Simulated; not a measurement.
# The vacancy V_S (site 2) in SrAl2S4 (Cccm) at charge +1, part 2 of 2

Aim: the structure, spin and electronic states of V_S (site 2) in SrAl2S4 (Cccm) with charge +1. The model is a cell of 56 host atoms with 1 S taken out.

Plane-wave PAW DFT, PBEsol; relaxation and single points of a defect supercell at fixed charge in a uniform background.

So far: Starting point; Relaxation, PBEsol.

## (3) Single point on the relaxed structure

Level of this step: plane-wave PAW DFT, PBEsol; single point of a charged defect supercell on the structure relaxed with PBEsol.

The relaxed structure is kept and the sampling changed to a 2×2×2 shifted mesh. This run also reports how far each state near the gap is spread, and the spin density at the nuclei.

The sampling is now a 2×2×2 shifted mesh.

File qp1_M1.point/input.yaml:

```yaml
crystal:
  checkpoint: "../qp1_M1.relax.run"
  host: checkpoint
total_charge: 1
basis:
  ecutwfc: 420
  xc_grid: 2
hamiltonian:
  xc: pbesol
kpoints:
  mp_grid: { grid: [2, 2, 2], shift: [0.5, 0.5, 0.5] }
magnetization:
  spin_polarized: true
  initial_magnetization: 1
  spin_locking: { lock_magnetization: hard }
scf:
  occupations: { method: fermi_dirac, width: 0.01 }
  max_iter: 80
output:
  forces: true
  eigenvalues: true
  charged_corrections:
    epsilon: [5.15, 4.65, 4.64]
    static_epsilon: [9.32, 8.46, 7.92]
    defect_position: [0.417431, 0.417431, 0.832569]
  eigenstates: { localisation: true }
  populations: true
  efg: {}
  band_densities: [{ bands: [v1, v1] }, { bands: [c1, c1] }]
  write_density: true
  write_potential: true
  volumetric_format: npy
checkpoint:
  read: "../qp1_M1.relax.run"
  write: "../qp1_M1.point.run"
  compress: false
  write_wavefunctions: false
  write_every: 100000
```

Run with:

```
$ dft run input.yaml --threads 4 --pin off --max-ram 7536MiB --backend cpu --events-out ev --progress --plain --runs-dir out
```

Numbers of over 12 decimals in the logs are rounded to 6 here.

Log:

```text
[...]
crystal.checkpoint: the structure is that of <dir>, a `relax` run, at its step 6: its result, under pbesol at a charge of 1 e; 55 atoms read, 0 with a starting moment; crystal.structure_sha256 for this input is
Sr: output.efg is read without spin–orbit coupling, which moves field gradients at and beside such atoms by some per cent and up to a factor of two; PAW files take it under magnetization.noncollinear and magnetization.spin_orbit
[...]
Crystal: 55 atoms, lattice volume = 1277.713 Å³
Basis set: ecut = 420 eV, 24919 PW (Γ), exchange–correlation on 200×162×160 points (8 copies of the dense FFT grid, shifted against one another)
Bands: 212, of which v1, the nominal top of the filled ones, is band 157 counted from 1 (156 counted from 0)
Symmetry: 1 space group operations
[...]
k-points: 4 of 8 (time reversal used)
[...]
Stability of the state it starts from, as read at its close in the collinear treatment: not read negative (Ritz values of 1 − χ₀K, real part plus size of imaginary part, from 1.1 to 1.4, by its mixing steps under no symmetry); [...]
Starting moments: Σ|m| = 1 μB on 55 of 55 sites; this step starts from the density that it was given
[...]
iter 1 solved again at ethr=5.60e-7 eV; its pass at ethr=3.10e-3 eV (dr2=1.75e-3 eV) is discarded
[...]
SCF iter   6: F=-63846.892702 eV  HF=-63846.892702 eV  |F-HF|=2.75e-8  |Δ(HF+E_count)|=   2.76e-7  Δρ=4.05e-7 (↑4.04e-7 ↓4.05e-7)  dr2=1.69e-8  dr2_m=1.59e-10  M=1.000 μB ∫|m|=1.035 μB  ethr=3.19e-11  ⟨swp⟩=15.1  Hψ=13938  notcnv=0
SCF 1 converged in 6 iterations: F = -63846.892702 eV  dr2 = 1.69e-8
[...]
SCF converged after 6 iterations
[...]
Magnetization: 1.0000 μB (157.0000 up, 156.0000 down)
Absolute magnetization: 1.0376 μB (∫|ρ↑−ρ↓|, with the PAW one-centre terms)
[...]
Per-site moments (μB) at R_I (Å): [(0.000755544, 1.257234), (0.000195155, 1.250180), (0.000773686, 1.257755), [... 52 left out ...]
Free energy (F): -63846.892702 eV
[...]
Internal energy: -63846.892702 eV  (E = F + TS)
E sigma→0 (E₀):  -63846.892702 eV
Fermi energy:    5.632449 (↑ 6.333019, ↓ 5.165619) eV
[...]
--- Forces (eV/Å), atoms counted from 1 ---
  atom   1  Sr     0.00006987    -0.00075525    -0.00413143
  atom   2  Sr     0.00016731     0.00322408    -0.00806272
  [... 3 atoms left out ...]
  atom   6  Sr    -0.00125818     0.00053994    -0.00902999
  [... 1 atom left out ...]
  atom   8  Sr     0.00252631     0.00237027    -0.00773149
  [... 3 atoms left out ...]
  atom  12  Al     0.01771517     0.00594967    -0.00002207
  [... 1 atom left out ...]
  atom  14  Al    -0.01442834    -0.00296077    -0.00934187
  [... 3 atoms left out ...]
  atom  18  Al     0.00726922    -0.01077864     0.00568806
  [... 9 atoms left out ...]
  atom  28  S      0.00535473     0.00639153     0.00542112
  [... 1 atom left out ...]
  atom  30  S     -0.00841654    -0.00071633     0.00838068
  [... 17 atoms left out ...]
  atom  48  S     -0.00569590    -0.00157397     0.01338698
  atom  49  S     -0.01224489    -0.00208834    -0.00980979
  [... 2 atoms left out ...]
  atom  52  S      0.02788713    -0.00302673     0.00321857
  [... 3 atoms left out ...]
  max |Σ_I F_I| component: 7.45e-6 eV/Å
--- PAW observables at the nuclei: V_zz in 10²¹ V/m², potentials from the cell's mean, atoms counted from 1 ---
  [... 10 lines on atoms farther from the defect left out ...]
  atom   6  Sr V_zz =    +4.900126   η = 0.6353   by run symmetry: allowed
            electrostatic potential = -5505.948917 V   contact ρ = 400380.785286 e/Å³   contact ρ_s (e/Å³): all electrons -0.005254, valence -0.005176
  [... 2 lines on atoms farther from the defect left out ...]
  atom   8  Sr V_zz =    +4.892812   η = 0.6396   by run symmetry: allowed
[...]
atom  12  Al V_zz =    +3.710798   η = 0.5174   by run symmetry: allowed
[...]
atom  14  Al V_zz =    +3.738163   η = 0.5137   by run symmetry: allowed
[...]
atom  18  Al V_zz =    -1.223911   η = 0.3295   by run symmetry: allowed
[...]
atom  28  S  V_zz =    +5.332579   η = 0.9346   by run symmetry: allowed
[...]
atom  30  S  V_zz =    +5.320494   η = 0.9441   by run symmetry: allowed
[...]
atom  48  S  V_zz =    -7.053429   η = 0.3241   by run symmetry: allowed
[...]
atom  49  S  V_zz =    -5.229219   η = 0.5329   by run symmetry: allowed
[...]
atom  52  S  V_zz =    -5.214077   η = 0.5440   by run symmetry: allowed
[...]
F Makov-Payne    = n/a  (the rows are of the electrons' constant alone; dft place-levels tells what screens the charge)
[...]
--- Band table (eV; the first three rows and the last of 8) ---
[...]
[... further k-points left out ...]
--- Löwdin populations: 55 sites ---
  site symbol       q [e]    m [muB]
     0     Sr      8.3202     0.0010
     1     Sr      8.3175     0.0018
  [... 3 atoms left out ...]
     5     Sr      8.3141     0.0045
  [... 1 atom left out ...]
     7     Sr      8.3141     0.0045
  [... 3 atoms left out ...]
    11     Al      2.5510     0.3190
  [... 1 atom left out ...]
    13     Al      2.5503     0.3166
  [... 3 atoms left out ...]
    17     Al      2.4422     0.0015
  [... 9 atoms left out ...]
    27      S      6.5308     0.0286
  [... 1 atom left out ...]
    29      S      6.5303     0.0286
  [... 17 atoms left out ...]
    47      S      6.4737     0.1514
    48      S      6.5742     0.0015
  [... 2 atoms left out ...]
    51      S      6.5743     0.0015
  [... 3 atoms left out ...]
  spilling = 0.012336 (of n_electrons = 313.000000)
--- Band densities, each state counted as filled ---
  window                                       electrons  max residual (eV)  cut levels
  bands: [v1, v1]                    1.000000 + 1.000000             1.8e-4           0
  bands: [c1, c1]                    1.000000 + 1.000000             2.5e-4           0
```

Run time: 3.2 min. Hardware: 4 threads of Arm Neoverse V1, shared host; peak memory 5.3 GiB.

Under PBEsol at a 2×2×2 shifted mesh the largest force component on this structure is 0.04 eV/Å.

States next to the filling edge at the first k-point, on the run's own zero (eigenstates.tsv). The participation number counts the atoms that a state is spread over, of 55; bands count from 0.

| spin | band | energy (eV) | occupation | participation | largest share on | share |
| --- | --- | --- | --- | --- | --- | --- |
| down | 150 | 3.881 | 1.00 | 24.7 | S51 | 0.08 |
| down | 151 | 3.971 | 1.00 | 18.8 | S54 | 0.10 |
| down | 152 | 4.070 | 1.00 | 21.3 | S47 | 0.11 |
| down | 153 | 4.093 | 1.00 | 27.2 | S53 | 0.09 |
| down | 154 | 4.191 | 1.00 | 23.0 | S44 | 0.07 |
| down | 155 | 4.225 | 1.00 | 21.1 | S34 | 0.07 |
| down | 156 | 6.068 | 0.00 | 6.2 | Al12 | 0.26 |
| down | 157 | 7.950 | 0.00 | 9.6 | Al14 | 0.22 |
| down | 158 | 8.295 | 0.00 | 43.0 | Sr6 | 0.05 |
| down | 159 | 8.389 | 0.00 | 41.9 | Sr7 | 0.05 |
| down | 160 | 8.407 | 0.00 | 38.4 | Sr8 | 0.07 |
| up | 151 | 3.957 | 1.00 | 18.4 | S54 | 0.10 |
| up | 152 | 4.062 | 1.00 | 20.4 | S47 | 0.11 |
| up | 153 | 4.086 | 1.00 | 27.6 | S53 | 0.09 |
| up | 154 | 4.189 | 1.00 | 22.9 | S44 | 0.07 |
| up | 155 | 4.223 | 1.00 | 21.0 | S34 | 0.07 |
| up | 156 | 5.154 | 1.00 | 6.4 | Al12 | 0.25 |
| up | 157 | 7.491 | 0.00 | 6.9 | Al14 | 0.26 |
| up | 158 | 8.257 | 0.00 | 38.8 | Al12 | 0.06 |
| up | 159 | 8.343 | 0.00 | 33.1 | Al14 | 0.07 |
| up | 160 | 8.362 | 0.00 | 44.2 | Sr7 | 0.04 |
| up | 161 | 8.441 | 0.00 | 44.9 | Sr8 | 0.04 |

Under PBEsol at the first k-point of a 2×2×2 shifted mesh, the highest filled state is spin up, spread over 6 of 55 atoms, and the lowest empty one, 0.91 eV above it, is spin down, spread over 6 of 55 atoms.

Valence electrons by atom (Löwdin), nearest atoms first, with the excess over far atoms of the same element, which can also hold differences between inequivalent host sites (the log counts sites from 0):

| atom | distance from the centre (Å) | electrons | excess |
| --- | --- | --- | --- |
| Al12 | 2.38 | 2.551 | 0.105 |
| Al14 | 2.39 | 2.550 | 0.104 |
| Sr8 | 3.25 | 8.314 | -0.006 |
| Sr6 | 3.25 | 8.314 | -0.006 |
| S52 | 3.40 | 6.574 | 0.011 |
| S49 | 3.41 | 6.574 | 0.011 |
| S48 | 3.55 | 6.474 | -0.090 |
| S28 | 3.68 | 6.531 | -0.033 |

The largest moments in the atoms' spheres: S48 0.09, Al12 0.05, Al14 0.05, S28 0.02, S30 0.02, S25 0.01 μB.

Contact couplings A = (2/3) μ0 ge μB gN μN ρs / (2S h), for each element's most abundant magnetic isotope:

| atom | isotope | distance from the centre (Å) | contact spin density (e/Å³) | A (MHz) |
| --- | --- | --- | --- | --- |
| Al12 | 27Al | 2.38 | 0.981 | 169.4 |
| Al14 | 27Al | 2.39 | 0.963 | 166.4 |
| S48 | 33S | 3.55 | 0.149 | 7.6 |
| Al19 | 27Al | 5.62 | 0.0244 | 4.2 |
| Al24 | 27Al | 5.62 | 0.0241 | 4.2 |
| S31 | 33S | 3.87 | 0.0627 | 3.2 |
| S25 | 33S | 3.87 | 0.0620 | 3.2 |
| S26 | 33S | 3.83 | 0.0611 | 3.1 |
| S32 | 33S | 3.84 | 0.0594 | 3.0 |
| S28 | 33S | 3.68 | 0.0540 | 2.7 |

Spin density in the ac plane at fractional y = 0.417, through the centre, with atoms of Sr and Al and S within 0.45 Å of it.

Ten even steps from '0' (-0.001 e/Å³) to '9' (0.091 e/Å³), each cell a mean:
```
00000000000000000000000000000000000000000
00000000000000001110000000000000000000000
00000000000000011222110000000000000000000
00000000000000011234321000000000000000000
00000000000000001245653100000000000000000
00000000000000001235786310000000000000000
00000000000000000124799620000000000000000
00000000000000000012478520000000000000000
00000000000000000000134200000000000000000
00000000000000000000001100000000000000000
00000000000000000000000000000000000000000
00000000000000000000000000000000000000000
00000000000000000000000000000000000000000
00000000000000000000000000000000000000000
00000000000000000000000000000000000000000
00000000000000000000000000000000000000000
00000000000000000000000000000000000000000
00000000000000000000000000000000000000000
00000000000000000000000000000000000000000
00000000000000000000000000000000000000000
00000000000000000000000000000000000000000
00000000000000000000000000000000000000000
00000000000000000000000000000000000000000
00000000000000000000000000000000000000000
```
Columns run along a (14.7 Å), rows up along c (11.9 Å). Atoms in or near the plane, at fractional coordinates: Sr at (0.88, 0.12), Sr at (0.88, 0.62), Al at (0.62, 0.12), Al at (0.62, 0.61), Al at (0.13, 0.13), Al at (0.13, 0.63), S at (0.92, 0.33), S at (0.92, 0.83), S at (0.42, 0.33).

Valence density in the ac plane at fractional y = 0.417, through the centre, with atoms of Sr and Al and S within 0.45 Å of it. It is the smooth field of the valence electrons, not physical close to the nuclei.

Ten even steps from '0' (0.0 e/Å³) to '9' (2.7 e/Å³), each cell a mean:
```
00123210000000000000000122100000000000000
00123331000000000000000112210000001221000
00001222100000000000000011210000001333310
00000011000000000000000000110000001331231
10000000000000000000000000000000000133233
21000000000000000000000000000000000012333
11000000000000000000000000000000232100111
00000000000000000000000000000000378620000
00000000000000000000000000000000169973000
00000000000000000000000000000000025885100
00111000000000000000000000000000000233100
01122100000000000000000111100000000000000
00123210000000000000000122100000000000000
00123321000001121100000122210000001221000
00001221000001233321000001211000001343310
00000011000000242132100000110000001331231
10000000000000023233200000000000000133233
21000000000000001233210000000000000012333
11000000000000000011211000000001232100111
00000000000000000000010000000001478520000
00000000000000000000000000000000269972000
00000000000000000000000000000000026884100
00011000000000000000000000000000001243100
00122100000000000000000111000000000000000
```
Columns run along a (14.7 Å), rows up along c (11.9 Å). Atoms in or near the plane, at fractional coordinates: Sr at (0.88, 0.12), Sr at (0.88, 0.62), Al at (0.62, 0.12), Al at (0.62, 0.61), Al at (0.13, 0.13), Al at (0.13, 0.63), S at (0.92, 0.33), S at (0.92, 0.83), S at (0.42, 0.33).

Electrostatic potential energy in the ac plane at fractional y = 0.417, through the centre, with atoms of Sr and Al and S within 0.45 Å of it. With pseudopotentials it is smooth inside the atoms' cores, unlike the true potential.

Values in eV, 13 rows by 16 columns, each cell a mean:
```
  7 -10  -5   8   9  10   9   9   9   0   3   9   9   5   4   7
  9   6  -2   7   9   9   9   9   9   7   3   9   9  -4 -25  -3
  5   8   9   9   9   9   9   9   8   9   9   8   6   6 -18 -23
 -2  -4   7  10   9   9   9   8   1  -1   7   7  -5 -10   3   0
  1 -11  -5   8  10  10  10   9  -1  -9  -4   7  -5 -31 -16   6
  7  -1  -6   6  10  10  10  10   7  -5 -10   3   6 -10 -20   2
  6  -6   3   8   9   9  10  10   8   1   2   6   9   7   4   5
  9  -3  -7   8   9  -1 -10   7   9   2  -1   8   9   0 -10   6
  8   9   7   8   9   1 -26 -16   8   9   7   8   9   2 -26 -16
  2   5   9  10   9   9  -3 -15   3   7   9   7   2   4  -4 -16
 -2 -10   1   9  10   9  10   8  -5  -8   4   7 -10 -25  -2   7
  5  -8  -9   7  10  10  10  10   2  -8  -7   7   1 -26 -23   5
  7   1   1   6   9  10  10  10   8   2  -2   6   8   2  -6   4
```
Columns run along a (14.7 Å; values clipped at the 3rd and 97th percentile), rows up along c (11.9 Å). Atoms in or near the plane, at fractional coordinates: Sr at (0.88, 0.12), Sr at (0.88, 0.62), Al at (0.62, 0.12), Al at (0.62, 0.61), Al at (0.13, 0.13), Al at (0.13, 0.63), S at (0.92, 0.33), S at (0.92, 0.83), S at (0.42, 0.33).

From the caveats of place-levels on the PBEsol run of this state at a 2×2×2 shifted mesh, each cut to its opening words:

- charge +1 (1 μB): its displacements don't fall off away from the defect: farther atoms stand 0.028 Å off the host's places

## (4) Summary of results

| Item | Value |
| --- | --- |
| charge | +1 |
| total moment | 1.00 μB, locked in the input |
| energy gained in the first finished relaxation of this state as set up | 0.86 eV, from the randomly displaced start |
| largest displacement from the ideal sites | 0.15 Å |
| atoms nearest to the centre | Al 2.38, Al 2.39, Sr 3.25, Sr 3.25, S 3.40, S 3.41 Å |
| highest filled state at the first k-point | spin up, spread over 6 of 55 atoms |
| lowest empty state at the first k-point | 0.91 eV above it, spin down, spread over 6 of 55 atoms |
| largest contact hyperfine coupling | 169 MHz (27Al, Al12) |

What this shows: At charge +1 the cell relaxes by 0.86 eV from its start (a figure that depends in part on that start) in its first finished relaxation; after the last one (PBEsol) atoms stand up to 0.15 Å from the ideal sites; at the first k-point the highest filled state is spread over 6 of 55 atoms and the lowest empty one lies 0.91 eV above it. place-levels (PBEsol) holds charge +1 at 1 μB, and puts (+2/+1) at 1.49 eV (no change of the lowest state) and (+1/0) at 1.08 eV (no change of the lowest state) above the valence top, with a gap of 3.80 eV. The energy fell by 0.859 eV from the randomly displaced start; against the sites as typed, Al12 ends farthest off, by 0.15 Å, once the mean shift is taken out. Against a neutral run at the same places, place-levels reads the difference in charge as narrow (1.24 Å where it is widest against the cell, wide from 1.60 Å); the carrier so read can be that of either run. What this leaves open: PBEsol makes the gap too small and tends to spread out bound carriers.

[Logs are printed without paths, hosts, clocks, repeated set-up lines and the standing remarks that a program may print on its own settings, such as how far it seeks lower states.]

[Hosts, paths, dates, database ids (printed as entryN), source tags and the programs' standing remarks are cut or masked in the printed files.]

[A defect's name tells the site on which it was built; relaxed atoms can leave that site.]

[For some hosts the program warned that the k-mesh of the response run may be too coarse for force constants and the static dielectric constant; such warnings are not shown here.]
